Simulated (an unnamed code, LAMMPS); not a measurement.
# Settings and their price: amorphous SiO1.7 (154 atoms)

Density of this cell: 2.22 g/cm³. The cell holds 154 atoms: 57 Si and 97 O. Cell: a = 13.312 Å, b = 13.312 Å, c = 13.312 Å, α = 90.0°, β = 90.0°, γ = 90.0°. 154 atoms (57 Si, 97 O) placed at random at 2.22 g/cm³, melted at 5000 K for 10 ps at fixed volume with the Tersoff Si-O potential (Munetoh et al., Comput. Mater. Sci. 39, 334 (2007)). Quenched from 5000 K to 100 K at 100 K/ps and fixed volume, held 5 ps.

Geometry: as in the input.

Reference run: Kohn-Sham DFT, PBE, PAW (set soft_2), plane waves (unnamed code), cutoff 420 eV, Γ point, fermi-dirac smearing of 0.025 eV.

* r.m.s. force component: 1.374 eV/Å
* pressure: 2.713 GPa
* spacing of highest filled and lowest empty level: 0.0542 eV
* SCF cycles: 26
* time: 1.7 min on 4 threads of Arm Neoverse V2, shared host

**Question.** The same geometry is run again with each of these changes. How far do the results move, and how long does each run take?
- own harder PAW set (930 eV)
- k-mesh 2×2×2
- cutoff 350 eV
- support functions medium
- functional r2SCAN (500 eV)
- functional LDA
- functional PBEsol
- r2SCAN+rVV10 (500 eV)
- basis.ecutwfc = "33.1 Ry" and scf.convergence.dr2_threshold = 1e-11

Differences are against the plane-wave reference (Kohn-Sham DFT, PBE, PAW (set soft_2), plane waves), whose r.m.s. force component is 1.37 eV/Å. Energies are set beside the reference only for runs with its functional, potentials and electron count. The program adds a Pulay correction for the finite basis to its stress, so pressure follows the cutoff otherwise than in a code without one. Times are for 4 threads of Arm Neoverse V2, shared host. The reference's time includes grids, which some other runs skip.

| run | Δ force, r.m.s. (meV/Å) | share of r.m.s. force (%) | Δ energy (meV/atom) | Δ pressure (GPa) | cycles | time | host memory (GiB) |
| --- | --- | --- | --- | --- | --- | --- | --- |
| reference | - | - | - | - | 26 | 1.7 min | 3.4 |
| own harder PAW set (930 eV) | 8.59 | 0.625 | - | 0.0042 | 27 | 5.4 min | 10 |
| k-mesh 2×2×2 | 43.0 | 3.13 | -0.073 | -0.0793 | 27 | 17 min | 12 |
| cutoff 350 eV | 7.09 | 0.516 | 55.0 | -0.0442 | 25 | 74 s | 2.8 |
| support functions medium | 0.624 | 0.0454 | -4.61 | 0.0011 | 18 | 6.5 min | 7.5 |
| functional r2SCAN (500 eV) | 165 | 12.0 | - | -4.69 | 24 | 3.4 min | 6.7 |
| functional LDA | 160 | 11.7 | - | -5.83 | 26 | 91 s | 3.1 |
| functional PBEsol | 64.9 | 4.72 | - | -2.47 | 26 | 93 s | 3.4 |
| r2SCAN+rVV10 (500 eV) | 157 | 11.4 | - | -5.29 | 24 | 9.4 min | 9.6 |
| basis.ecutwfc = "33.1 Ry" and scf.convergence.dr2_threshold = 1e-11 | 0.518 | 0.0377 | -2.45 | 0.0083 | 37 | 2.4 min | 3.7 |

Among the changes of functional, dispersion, potentials or spin set against this reference, functional r2SCAN (500 eV) moves the forces most, by 165 meV/Å r.m.s. (12 %). Among numerical settings the force difference runs from 0.52 meV/Å (basis.ecutwfc = "33.1 Ry" and scf.convergence.dr2_threshold = 1e-11) to 43 meV/Å (k-mesh 2×2×2). The tighter setting k-mesh 2×2×2 moves forces by 3.1 %, so the reference isn't converged in that respect. At 154 atoms the run with support functions medium takes roughly 3.8 times the time of plane waves (whose run also made extra analyses, so the like-for-like ratio is larger), in 18 SCF cycles against 26. In energy the support functions at preset levels lie below plane waves at 420 eV. Their grid holds more waves than that cutoff, so part of the difference is likely the reference's own basis error. 

[Hosts, paths, dates, database ids (printed as entryN), source tags and the programs' standing remarks are cut or masked in the printed files.]
